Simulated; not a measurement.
## RbBr: what the settings do to the optical spectrum

Settings are changed, step by step, from a base run on RbBr. The cell comes from an older database entry, whose edges can differ from later determinations, mostly by under a per cent.

Calculated with an electronic-structure code; DFT, PBE, plane-wave PAW, default files, scalar-relativistic, independent-particle optical response without local fields.

The database entry behind the starting cell differs from later determinations by our own check (about 0.5 % short), so it need not match the best structure at ambient conditions.

### 1. The structure

Symmetry: Fm-3m, No. 225, cubic system. Conventional cell: a = 6.854 Å, b = 6.854 Å, c = 6.854 Å, α = 90.00°, β = 90.00°, γ = 90.00°. Rb has 6 Br at 3.43 Å nearest. Nearest to Br lie 6 Rb at 3.43 Å. Farther neighbours and most contacts between anions are not listed.

Coordinates:

```cif
data_structure
_symmetry_space_group_name_H-M 'P 1'
_symmetry_Int_Tables_number 1
_cell_length_a 4.8465
_cell_length_b 4.8465
_cell_length_c 4.8465
_cell_angle_alpha 60.000
_cell_angle_beta 60.000
_cell_angle_gamma 60.000
_cell_volume 80.50
loop_
_atom_site_label
_atom_site_type_symbol
_atom_site_fract_x
_atom_site_fract_y
_atom_site_fract_z
_atom_site_occupancy
Rb1 Rb 0.00000 0.00000 0.00000 1
Br2 Br 0.50000 0.50000 0.50000 1
```

### 2. Spectrum

The spectrum is a sum over vertical transitions between filled and empty bands at the fixed density, so many empty bands are needed.

input.yaml reads:

```yaml
crystal:
  lattice:
    - [0.0, 3.427, 3.427]
    - [3.427, 0.0, 3.427]
    - [3.427, 3.427, 0.0]
  atoms:
    - { symbol: Rb, position: [0.0, 0.0, 0.0] }
    - { symbol: Br, position: [0.5, 0.5, 0.5] }
kpoints:
  mp_grid: { grid: [6, 6, 6] }
scf:
  occupations: { method: fixed }
hamiltonian:
  xc: pbe
  pseudopotentials: { kind: paw }
output:
  optics:
    e_range: [0, 20]
    de: 0.05
    sigma: 0.15
    nscf_kmesh: { grid: [8, 8, 8] }
    bands: { spectra_wanted_up_to: 20 }
```

Run with:

```bash
dft run input.yaml --threads 4 --pin off --max-ram 8192MiB --backend cpu --events-out ev --progress --plain --runs-dir out
```

Numbers of over 12 decimals in the logs are rounded to 6 here.

The program printed:

```text
[...]
Crystal: 2 atoms, lattice volume = 80.496 Å³
Basis set: ecut = 420 eV, 1591 PW (Γ)
Bands: 12, of which v1, the nominal top of the filled ones, is band 8 counted from 1 (7 counted from 0)
[...]
Space group: Fm-3m (ITA 225), of the structure as read, at distance tolerance 4.3e-5 Å
k-points: 16 of 216
[...]
preconditioner: auto → none  [insulator: Δε(μ)=4.357 eV  Ē_g=13.347 eV  n_scr=14 (ndim 8)  ℏωp=15.5 eV  f_vac=0.082  ε∞_Penn≈2.3]
[...]
SCF 1 converged in 7 iterations: F = -6054.053396 eV  dr2 = 6.53e-13
[...]
SCF converged after 7 iterations
Free energy (F): -6054.053396 eV
[...]
Fermi energy:    1.219748 eV
[...]
(head of the table of spectra)
# eps_inf(xx yy zz) = 2.819231 2.819231 2.819231
# eps_inf_bands = all
# eps_inf_summed_bands(xx yy zz) = 2.813205 2.813205 2.813205
# eps_inf_completed(xx yy zz) = 2.819231 2.819231 2.819231
# k_sum = mesh_cells
# eps2_relative_error = 0.0007
# eps_inf_relative_error = 0.0042
# f_sum_n_eff(xx yy zz) = 14.964417 14.964417 14.964417 of n_electrons = 16.000000
# f_sum_n_eff_momentum_only(xx yy zz) = 15.404110 15.404110 15.404110
# n_bands = 43
# n_bands_set_by = photon_energy
# valid_up_to_ev = 29.467538
# evaluated_top_ev = 58.500000
# all_electron_strengths = true
# band_completion = completed
# lanczos_steps = 4
# wanted_up_to_ev = 20.000000
# change_inside_cells = 0.0000 (estimated)
```

Elapsed: 3.1 s, on 4 threads of Intel Xeon 6975P-C (Granite Rapids), shared host; peak memory 0.75 GiB; 11 s of CPU time.

Numbers from this step:

```
electronic dielectric constant ε∞, mean over x, y and z (by symmetry where fewer were run) : 2.819
absorption onset, first axis (α over 10⁴ cm⁻¹, or the direct gap if that lies higher)      : 4.365 eV
main peak of Im epsilon, first axis                                                        : 7.178 eV
least direct gap on the mesh                                                               : 4.365 eV
bands summed                                                                               : 43
spectra valid up to                                                                        : 29.47 eV
program's estimate of the k-sum error in Im epsilon                                        : 0.07 %
electrons in the f-sum                                                                     : 14.96
```

The Im ε, any direction has structure finer than the step of the table below, so its rows give means over 0.5 eV, whole bins alone (the curve runs from 0 to 20 eV). Peaks (eV: height): 7.20: 4.81, 9.20: 4.74, 14.45: 2.58, 17.60: 2.67, 19.55: 2.27.

Table of Im ε, any direction by photon energy; means over each step:

```csv
photon energy (eV),"Im ε, any direction"
3.5,0
4.0,0.00253
4.5,0.259
5.0,0.613
5.5,0.866
6.0,1.79
6.5,2.78
7.0,4.09
7.5,3.04
8.0,1.74
8.5,2.26
9.0,4.23
9.5,3.90
10.0,2.58
10.5,1.38
11.0,0.803
11.5,0.890
12.0,0.885
12.5,0.957
13.0,0.603
13.5,0.435
14.0,1.38
14.5,2.42
15.0,1.91
15.5,1.82
16.0,1.25
16.5,0.760
17.0,1.52
17.5,2.45
18.0,2.08
18.5,1.28
19.0,1.03
19.5,1.82
```

### 3. Spin-orbit coupling

Spin-orbit coupling splits p, d and f bands, most on heavy atoms, and doubles the states to solve for.

This step: DFT, PBE, plane-wave PAW, default files, with spin-orbit coupling, independent-particle optical response without local fields.

input.yaml, as its differences from that of step 2:

```diff
@@ -14,3 +14,6 @@
   xc: pbe
-  pseudopotentials: { kind: paw }
+  pseudopotentials: { kind: paw_fr }
+magnetization:
+  noncollinear: true
+  spin_orbit: true
 output:
```

The program printed:

```text
[...]
Crystal: 2 atoms, lattice volume = 80.496 Å³
Basis set: ecut = 420 eV, 1591 PW (Γ)
Bands: 24, of which v1, the nominal top of the filled ones, is band 16 counted from 1 (15 counted from 0)
[...]
k-points: 16 of 216
[...]
SCF 1 converged in 8 iterations: F = -6054.924922 eV  dr2 = 8.18e-12
[...]
SCF converged after 8 iterations
Magnetization: |M| = 0.0000 μB,  M = (+0.0000, +0.0000, +0.0000) μB
[...]
Free energy (F): -6054.924922 eV
[...]
Fermi energy:    1.380637 eV
[...]
(head of the table of spectra)
# eps_inf(xx yy zz) = 2.822685 2.822685 2.822685
# eps_inf_bands = all
# eps_inf_summed_bands(xx yy zz) = 2.816486 2.816486 2.816486
# eps_inf_completed(xx yy zz) = 2.822685 2.822685 2.822685
# k_sum = mesh_cells
# eps2_relative_error = 0.0005
# eps_inf_relative_error = 0.0042
# f_sum_n_eff(xx yy zz) = 14.949120 14.949120 14.949120 of n_electrons = 16.000000
# f_sum_n_eff_momentum_only(xx yy zz) = 15.380609 15.380609 15.380609
# n_bands = 85
# n_bands_set_by = photon_energy
# valid_up_to_ev = 29.311993
# evaluated_top_ev = 58.450000
# all_electron_strengths = true
# band_completion = completed
# lanczos_steps = 4
# wanted_up_to_ev = 20.000000
# change_inside_cells = 0.0000 (estimated)
```

The job ended after 27 s (4 threads; peak memory 1.5 GiB).

Read-outs, printed or worked out from the files:

```
electronic dielectric constant ε∞, mean over x, y and z (by symmetry where fewer were run) : 2.823
absorption onset, first axis (α over 10⁴ cm⁻¹, or the direct gap if that lies higher)      : 4.221 eV
main peak of Im epsilon, first axis                                                        : 9.118 eV
least direct gap on the mesh                                                               : 4.204 eV
bands summed                                                                               : 85
spectra valid up to                                                                        : 29.31 eV
program's estimate of the k-sum error in Im epsilon                                        : 0.05 %
electrons in the f-sum                                                                     : 14.95
```

The Im ε has structure finer than the step of the table below, so its rows give means over 0.5 eV, whole bins alone (the curve runs from 0 to 20 eV). Peaks (eV: height): base run 7.20: 4.81, 9.20: 4.74, 14.45: 2.58, 17.60: 2.67, 19.55: 2.27; spin-orbit coupling 7.10: 4.39, 9.10: 4.42, 14.50: 2.45, 17.40: 2.14, 19.30: 1.85.

The runs together. The Im ε by photon energy; means over each step:

```csv
photon energy (eV),base run,spin-orbit coupling
3.5,0,0
4.0,0.00253,0.0203
4.5,0.259,0.293
5.0,0.613,0.605
5.5,0.866,0.922
6.0,1.79,1.83
6.5,2.78,2.81
7.0,4.09,4.01
7.5,3.04,2.86
8.0,1.74,1.86
8.5,2.26,2.44
9.0,4.23,4.08
9.5,3.90,3.75
10.0,2.58,2.56
10.5,1.38,1.45
11.0,0.803,0.845
11.5,0.890,0.877
12.0,0.885,0.898
12.5,0.957,0.926
13.0,0.603,0.612
13.5,0.435,0.519
14.0,1.38,1.46
14.5,2.42,2.32
15.0,1.91,1.98
15.5,1.82,1.65
16.0,1.25,1.15
16.5,0.760,1.11
17.0,1.52,1.65
17.5,2.45,2.07
18.0,2.08,1.87
18.5,1.28,1.39
19.0,1.03,1.38
19.5,1.82,1.37
```

ε∞ stays at 2.82, the least direct gap goes from 4.36 to 4.20 eV, the onset goes from 4.36 to 4.22 eV and the main peak, at 7.18 eV before, now lies at 9.12 eV (another peak of like height takes the lead), at 8.6 times the base run's time.

### 4. What came out

| Item | Value |
| --- | --- |
| electronic dielectric constant ε∞, mean over x, y and z (by symmetry where fewer were run) (independent particles) | 2.82 |
| absorption onset, first axis (α over 10⁴ cm⁻¹, or the direct gap if that lies higher) | 4.36 eV |
| main peak of Im epsilon, first axis | 7.18 eV |

**Reading.** ε∞ changes by under 1 % in “spin-orbit coupling”. Absorption passes 10⁴ cm⁻¹ from the direct gap on, 4.36 eV, in the ultraviolet, so the visible is passed. Excitons and phonon-assisted transitions are missing, and so are local fields; PBE gaps are as a rule too small, which pulls the onset down and ε∞ up. In the base run ε includes the program's bounded estimate of what the bands above those summed add.

[Logs are printed without paths, hosts, clocks, repeated set-up lines and the standing remarks that a program may print on its own settings, such as how far it seeks lower states.]

[Hosts, paths, dates, database ids (printed as entryN), source tags and the programs' standing remarks are cut or masked in the printed files.]
